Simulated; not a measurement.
# Cost against accuracy in the optics of Cr2SBr2O (model structure)

How far do the settings move the optical read-outs of Cr2SBr2O (model structure)? The structure is a model built here, which may or may not match a known phase. It was built so: 1 of the 2 O atoms of the cell replaced by S in the Pmmn structure of CrBrO.

Program: an electronic-structure code. Level of theory: DFT, PBE, plane-wave PAW, default files, scalar-relativistic, independent-particle optical response without local fields. Results are calculated unless marked as measured.

This is a report of a sequence of runs, with most program output left out.

In doubt: warnings of the run leave room for a lower electronic state (step 4), so energies may not be the lowest and differences between runs may mislead.

### 1. The starting structure

The structure is orthorhombic, space group Pmm2 (No. 25). Conventional cell: a = 3.407 Å, b = 4.072 Å, c = 8.811 Å, α = 90.00°, β = 90.00°, γ = 90.00°. Nearest to Br lie 2 Cr at 2.57 Å. Cr has 2 S at 2.09 Å and 2 O at 2.12 Å and 2 Br at 2.57 Å nearest. Nearest to Cr lie 2 O at 2.09 Å and 2 S at 2.12 Å and 2 Br at 2.57 Å. Nearest to S lie 4 Cr at 2.09 to 2.12 Å. Nearest to O lie 4 Cr at 2.09 to 2.12 Å. 1 of the 2 O atoms of the cell replaced by S in the Pmmn structure of CrBrO. Farther neighbours and most contacts between anions are not listed.

### 2. Relaxation

The structure was built or cut out here, so it is relaxed before any spectrum is computed.

This step: DFT, PBE, plane-wave PAW, default files, scalar-relativistic, relaxation.

input.yaml reads:

```yaml
crystal:
  lattice:
    - [3.406528, 0.0, 0.0]
    - [0.0, 4.071602, 0.0]
    - [0.0, 0.0, 8.81144]
  atoms:
    - { symbol: Br, position: [0.5, 0.0, 0.68] }
    - { symbol: Br, position: [0.0, 0.5, 0.32] }
    - { symbol: Cr, position: [0.0, 0.0, 0.898], spin: 3.0 }
    - { symbol: Cr, position: [0.5, 0.5, 0.102], spin: 3.0 }
    - { symbol: S, position: [0.5, 0.0, 0.035] }
    - { symbol: O, position: [0.0, 0.5, 0.965] }
magnetization:
  spin_polarized: true
kpoints:
  mp_grid: { grid: [7, 6, 3] }
scf:
  occupations: { method: fermi_dirac, width: 0.05 }
hamiltonian:
  xc: pbe
  pseudopotentials: { kind: paw }
output:
  forces: true
  stress: true
relax:
  f_tol: 0.02
  max_steps: 50
  cell: {}
```

Launch:

```bash
$ dft run input.yaml --threads 2 --pin off --max-ram 5120MiB --backend cpu --events-out ev --progress --plain --runs-dir out
```

Wall time 3.5 min (2 threads of Arm Neoverse V2, shared host); peak memory 0.63 GiB.

Step by step:

```csv
step,energy less that of the first step (eV),largest force component (eV/Å),pressure (GPa),volume (Å³)
1,0.0000,4.0906,10.51,122.21
2,-0.9643,1.3262,3.42,129.37
3,-1.1077,0.4368,0.56,134.38
4,-1.1225,0.1658,-0.41,136.21
5,-1.1265,0.1313,-0.08,135.07
6,-1.1283,0.0203,0.06,134.56
7,-1.1284,0.0073,-0.01,134.44
8*,-1.1519,0.0084,0.27,134.44
9,-1.1525,0.0123,0.05,135.87
10,-1.1521,0.0055,-0.01,136.99
11,-1.1518,0.0039,0.00,137.59
12,-1.1512,0.0018,0.01,138.27
13*,-1.1547,0.0014,0.01,138.27
```

Relaxation steps marked * repeat the geometry before them on a plane-wave basis chosen anew for their cell, so energy and pressure can jump there.

Forces are held to the 4 operations that the run works with; a distortion that breaks them can't arise in this run.

```
conventional cell, symmetrised  before  after   change
                         a (Å)   3.407  3.402   -0.1 %
                         b (Å)   4.072  4.470   +9.8 %
                         c (Å)   8.811  9.093   +3.2 %
              volume (Å³/atom)   20.37  23.05  +13.1 %
```

The atoms that moved most (Å, as changes of fractional coordinates times the final cell):

| atom | dx | dy | dz | length |
| --- | --- | --- | --- | --- |
| S5 | 0.000 | 0.000 | 0.263 | 0.263 |
| Br2 | 0.000 | 0.000 | -0.202 | 0.202 |
| Br1 | 0.000 | 0.000 | 0.104 | 0.104 |
| Cr4 | 0.000 | 0.000 | -0.065 | 0.065 |
| O6 | 0.000 | 0.000 | -0.062 | 0.062 |
| Cr3 | 0.000 | 0.000 | -0.040 | 0.040 |

The relaxed structure:

```cif
data_structure
_symmetry_space_group_name_H-M 'P 1'
_symmetry_Int_Tables_number 1
_cell_length_a 3.4019
_cell_length_b 4.4701
_cell_length_c 9.0928
_cell_angle_alpha 90.000
_cell_angle_beta 90.000
_cell_angle_gamma 90.000
_cell_volume 138.27
loop_
_atom_site_label
_atom_site_type_symbol
_atom_site_fract_x
_atom_site_fract_y
_atom_site_fract_z
_atom_site_occupancy
Br1 Br 0.50000 0.00000 0.69143 1
Br2 Br 0.00000 0.50000 0.29784 1
Cr3 Cr 0.00000 0.00000 0.89366 1
Cr4 Cr 0.50000 0.50000 0.09491 1
S5 S 0.50000 0.00000 0.06397 1
O6 O 0.00000 0.50000 0.95820 1
```

The relaxation ends with a largest force component of 0.0014 eV/Å and a pressure of 0.01 GPa.

### 3. Spectrum

With the density converged, the vertical transitions are summed over the zone.

This step: DFT, PBE, plane-wave PAW, default files, scalar-relativistic, independent-particle optical response without local fields.

input.yaml reads:

```yaml
crystal:
  lattice:
    - [3.4018604379, 0.0, 0.0]
    - [0.0, 4.4700611583, 0.0]
    - [0.0, 0.0, 9.0928469109]
  atoms:
    - { symbol: Br, position: [0.5, 0.0, 0.6914260444] }
    - { symbol: Br, position: [0.0, 0.5, 0.297837204] }
    - { symbol: Cr, position: [0.0, 0.0, 0.8936556533], spin: 3.0 }
    - { symbol: Cr, position: [0.5, 0.5, 0.0949057232], spin: 3.0 }
    - { symbol: S, position: [0.5, 0.0, 0.0639732306] }
    - { symbol: O, position: [0.0, 0.5, 0.9582021446] }
magnetization:
  spin_polarized: true
kpoints:
  mp_grid: { grid: [7, 5, 3] }
scf:
  occupations: { method: gaussian, width: 0.02 }
hamiltonian:
  xc: pbe
  pseudopotentials: { kind: paw }
output:
  optics:
    e_range: [0, 30]
    de: 0.05
    sigma: 0.15
    nscf_kmesh: { grid: [7, 6, 3] }
    bands: auto
```

Elapsed: 13 min, on 2 threads; peak memory 2.7 GiB; 21 min of CPU time.

This step gave:

| Property | Result |
| --- | --- |
| magnetization | 6.000 μB |
| absolute magnetization | 6.446 μB |
| site moments | 0.02246, -0.009896, 2.720, 2.437, -0.06552, -0.04742 μB |
| electronic dielectric constant ε∞, mean over x, y and z (by symmetry where fewer were run) | 9.415 |
| absorption onset, first axis (α over 10⁴ cm⁻¹, or the direct gap if that lies higher) | 0.8629 eV |
| main peak of Im epsilon, first axis | 4.012 eV |
| centre of weight of the strongest loss peak in the window | 19.66 eV |
| photocurrent from vertical transitions in a film 500 nm thick on a perfect mirror (two passes), AM1.5G, no front reflection, all carriers collected | 66.46 mA/cm² |
| least direct gap on the mesh | 0.4586 eV |
| bands summed | 137 |
| spectra valid up to | 42.40 eV |
| program's estimate of the k-sum error in Im epsilon | 0.05 % |
| electrons in the f-sum | 38.40 |

The Im ε has structure finer than the step of the table below, so its rows give means over 1 eV, whole bins alone (the curve runs from 0 to 30 eV). Peaks (eV: height): E ∥ x 2.5: 6.95, 4.0: 8.57, 10.6: 4.65; E ∥ y 0.7: 12.4, 1.2: 10.4, 3.4: 6.48, 11.9: 3.40; E ∥ z 2.8: 4.67, 4.0: 7.25, 4.8: 6.37, 6.6: 3.82, 10.3: 4.40.

The Im ε by photon energy; means over each step:

| photon energy (eV) | E ∥ x | E ∥ y | E ∥ z |
| --- | --- | --- | --- |
| 1 | 0.908 | 9.13 | 0.275 |
| 2 | 4.47 | 3.61 | 1.60 |
| 3 | 6.00 | 5.57 | 3.76 |
| 4 | 7.68 | 4.90 | 5.97 |
| 5 | 5.34 | 2.96 | 5.67 |
| 6 | 3.60 | 2.26 | 3.33 |
| 7 | 2.42 | 1.83 | 2.82 |
| 8 | 1.99 | 2.22 | 2.23 |
| 9 | 2.71 | 2.59 | 2.85 |
| 10 | 3.53 | 3.06 | 3.76 |
| 11 | 4.01 | 3.15 | 3.69 |
| 12 | 2.85 | 3.25 | 3.06 |
| 13 | 2.12 | 2.70 | 2.23 |
| 14 | 1.73 | 2.02 | 1.94 |
| 15 | 1.35 | 1.55 | 1.34 |
| 16 | 0.945 | 1.26 | 1.02 |
| 17 | 0.738 | 1.05 | 0.827 |
| 18 | 0.592 | 0.805 | 0.654 |
| 19 | 0.524 | 0.576 | 0.476 |
| 20 | 0.409 | 0.485 | 0.396 |
| 21 | 0.336 | 0.414 | 0.360 |
| 22 | 0.285 | 0.338 | 0.316 |
| 23 | 0.270 | 0.300 | 0.307 |
| 24 | 0.241 | 0.269 | 0.246 |
| 25 | 0.234 | 0.251 | 0.227 |
| 26 | 0.212 | 0.225 | 0.214 |
| 27 | 0.193 | 0.199 | 0.184 |
| 28 | 0.188 | 0.177 | 0.163 |
| 29 | 0.154 | 0.144 | 0.153 |

### 4. Antiferromagnetic start

Edit input.yaml of step 3 so:

```diff
@@ -9,3 +9,3 @@
     - { symbol: Cr, position: [0.0, 0.0, 0.8936556533], spin: 3.0 }
-    - { symbol: Cr, position: [0.5, 0.5, 0.0949057232], spin: 3.0 }
+    - { symbol: Cr, position: [0.5, 0.5, 0.0949057232], spin: -3.0 }
     - { symbol: S, position: [0.5, 0.0, 0.0639732306] }
```

Run time: 12 min. Hardware: 2 threads; peak memory 2.6 GiB; 20 min of CPU time.

This step gave:

```
absolute magnetization                                                                                                                              : 6.267 μB
site moments                                                                                                                                        : 1.90e-5, 0.003631, 2.590, -2.402, -0.02569, -0.05010 μB
electronic dielectric constant ε∞, mean over x, y and z (by symmetry where fewer were run)                                                          : 8.667
absorption onset, first axis (α over 10⁴ cm⁻¹, or the direct gap if that lies higher)                                                               : 0.8973 eV
main peak of Im epsilon, first axis                                                                                                                 : 3.590 eV
photocurrent from vertical transitions in a film 500 nm thick on a perfect mirror (two passes), AM1.5G, no front reflection, all carriers collected : 62.59 mA/cm²
least direct gap on the mesh                                                                                                                        : 0.5852 eV
spectra valid up to                                                                                                                                 : 42.57 eV
program's estimate of the k-sum error in Im epsilon                                                                                                 : 0.04 %
electrons in the f-sum                                                                                                                              : 38.42
```

The Im ε, E ∥ x has structure finer than the step of the table below, so its rows give means over 1 eV, whole bins alone (the curve runs from 0 to 30 eV). Peaks (eV: height): base run 2.5: 6.95, 4.0: 8.57, 10.6: 4.65; antiferromagnetic start 1.8: 5.49, 3.6: 9.58, 10.4: 4.42.

The runs together, line E ∥ x. The Im ε, E ∥ x by photon energy; means over each step:

```csv
photon energy (eV),base run,antiferromagnetic start
1,0.908,1.23
2,4.47,4.42
3,6.00,6.50
4,7.68,7.17
5,5.34,5.84
6,3.60,3.43
7,2.42,2.30
8,1.99,1.95
9,2.71,2.74
10,3.53,3.58
11,4.01,3.98
12,2.85,2.89
13,2.12,2.11
14,1.73,1.71
15,1.35,1.32
16,0.945,0.968
17,0.738,0.727
18,0.592,0.599
19,0.524,0.520
20,0.409,0.417
21,0.336,0.332
22,0.285,0.284
23,0.270,0.270
24,0.241,0.239
25,0.234,0.233
26,0.212,0.212
27,0.193,0.192
28,0.188,0.187
29,0.154,0.154
```

ε∞ goes from 9.41 to 8.67, the least direct gap goes from 0.459 to 0.585 eV, the onset goes from 0.863 to 0.897 eV and the main peak goes from 4.01 to 3.59 eV, at about the same cost.

### 5. Line shape, Methfessel-Paxton

Only the lines' width or shape changes, not the transitions.

input.yaml, the sections that differ from step 4:

```yaml
crystal:
  lattice:
    - [3.4018604379, 0.0, 0.0]
    - [0.0, 4.4700611583, 0.0]
    - [0.0, 0.0, 9.0928469109]
  atoms:
    - { symbol: Br, position: [0.5, 0.0, 0.6914260444] }
    - { symbol: Br, position: [0.0, 0.5, 0.297837204] }
    - { symbol: Cr, position: [0.0, 0.0, 0.8936556533], spin: 3.0 }
    - { symbol: Cr, position: [0.5, 0.5, 0.0949057232], spin: 3.0 }
    - { symbol: S, position: [0.5, 0.0, 0.0639732306] }
    - { symbol: O, position: [0.0, 0.5, 0.9582021446] }
output:
  optics:
    e_range: [0, 30]
    de: 0.05
    sigma: 0.1
    scheme: methfessel_paxton
    nscf_kmesh: { grid: [7, 6, 3] }
    bands: auto
# magnetization, kpoints, scf, hamiltonian: as in step 4
```

Elapsed: 15 min, on 2 threads; peak memory 2.7 GiB.

Read-outs, printed or worked out from the files:

| Quantity | Value |
| --- | --- |
| absolute magnetization | 6.446 μB |
| site moments | 0.02246, -0.009896, 2.720, 2.437, -0.06552, -0.04742 μB |
| electronic dielectric constant ε∞, mean over x, y and z (by symmetry where fewer were run) | 9.350 |
| absorption onset, first axis (α over 10⁴ cm⁻¹, or the direct gap if that lies higher) | 0.8680 eV |
| main peak of Im epsilon, first axis | 4.005 eV |
| photocurrent from vertical transitions in a film 500 nm thick on a perfect mirror (two passes), AM1.5G, no front reflection, all carriers collected | 66.40 mA/cm² |
| least direct gap on the mesh | 0.4586 eV |
| spectra valid up to | 42.55 eV |
| program's estimate of the k-sum error in Im epsilon | 0.06 % |
| electrons in the f-sum | 38.40 |

The Im ε, E ∥ x has structure finer than the step of the table below, so its rows give means over 1 eV, whole bins alone (the curve runs from 0 to 30 eV). Peaks (eV: height): base run 2.5: 6.95, 4.0: 8.57, 10.6: 4.65; line shape, Methfessel-Paxton 2.5: 7.61, 3.5: 8.07, 4.0: 8.74, 10.6: 4.84.

The runs together, line E ∥ x. The Im ε, E ∥ x by photon energy; means over each step:

| photon energy (eV) | base run | line shape, Methfessel-Paxton |
| --- | --- | --- |
| 1 | 0.908 | 0.905 |
| 2 | 4.47 | 4.46 |
| 3 | 6.00 | 6.02 |
| 4 | 7.68 | 7.68 |
| 5 | 5.34 | 5.35 |
| 6 | 3.60 | 3.57 |
| 7 | 2.42 | 2.43 |
| 8 | 1.99 | 1.99 |
| 9 | 2.71 | 2.71 |
| 10 | 3.53 | 3.53 |
| 11 | 4.01 | 4.03 |
| 12 | 2.85 | 2.84 |
| 13 | 2.12 | 2.12 |
| 14 | 1.73 | 1.73 |
| 15 | 1.35 | 1.35 |
| 16 | 0.945 | 0.946 |
| 17 | 0.738 | 0.737 |
| 18 | 0.592 | 0.592 |
| 19 | 0.524 | 0.524 |
| 20 | 0.409 | 0.409 |
| 21 | 0.336 | 0.336 |
| 22 | 0.285 | 0.285 |
| 23 | 0.270 | 0.270 |
| 24 | 0.241 | 0.240 |
| 25 | 0.234 | 0.234 |
| 26 | 0.212 | 0.212 |
| 27 | 0.193 | 0.193 |
| 28 | 0.188 | 0.188 |
| 29 | 0.154 | 0.154 |

ε∞ goes from 9.41 to 9.35, the least direct gap stays at 0.459 eV, the onset goes from 0.863 to 0.868 eV and the main peak stays at 4.01 eV, at about the same cost.

### 6. The ladder

Times are for 2 threads of Arm Neoverse V2, shared host. The runs compared:

| no. | run | least direct gap on the mesh (eV) | electronic dielectric constant ε∞, mean over x, y and z (by symmetry where fewer were run) | main peak of Im epsilon, first axis (eV) | absorption onset, first axis (α over 10⁴ cm⁻¹, or the direct gap if that lies higher) (eV) | time | memory (GiB) |
| --- | --- | --- | --- | --- | --- | --- | --- |
| 1 | spectrum | 0.4586 | 9.415 | 4.012 | 0.8629 | 13 min | 2.7 |
| 2 | antiferromagnetic start | 0.5852 | 8.667 | 3.590 | 0.8973 | 12 min | 2.6 |
| 3 | line shape, Methfessel-Paxton | 0.4586 | 9.350 | 4.005 | 0.8680 | 15 min | 2.7 |

### 7. Summary of results

| Property | Result |
| --- | --- |
| electronic dielectric constant ε∞, mean over x, y and z (by symmetry where fewer were run) (independent particles) | 9.41 |
| absorption onset, first axis (α over 10⁴ cm⁻¹, or the direct gap if that lies higher) | 0.863 eV |
| main peak of Im epsilon, first axis | 4.01 eV |
| centre of weight of the strongest loss peak in the window, first axis | 19.7 eV |
| photocurrent from vertical transitions in a film 500 nm thick on a perfect mirror (two passes), AM1.5G, no front reflection, all carriers collected | 66.5 mA/cm² |

ε∞ moves most in “antiferromagnetic start” (-8 %). It changes by under 1 % in “line shape, Methfessel-Paxton”. The absorption coefficient passes 10⁴ cm⁻¹ only at 0.86 eV, 0.40 eV above the least direct gap: the lowest transitions are weak or forbidden for this polarisation, or few states take part. Across the runs of step 6 the least direct gap on the mesh runs from 0.459 eV (spectrum) to 0.585 eV (antiferromagnetic start). Excitons and phonon-assisted transitions are missing, and so are local fields; PBE gaps are as a rule too small, which pulls the onset down and ε∞ up. In the base run ε includes the program's bounded estimate of what the bands above those summed add. Another magnetic start ended 12 meV an atom higher. The cell grew by 13 % in the relaxation, which can come from the guessed start or, where layers or molecules are weakly bound, from the missing dispersion term; a larger cell lowers ε.

[Logs are printed without paths, hosts, clocks, repeated set-up lines and the standing remarks that a program may print on its own settings, such as how far it seeks lower states.]

[Hosts, paths, dates, database ids (printed as entryN), source tags and the programs' standing remarks are cut or masked in the printed files.]
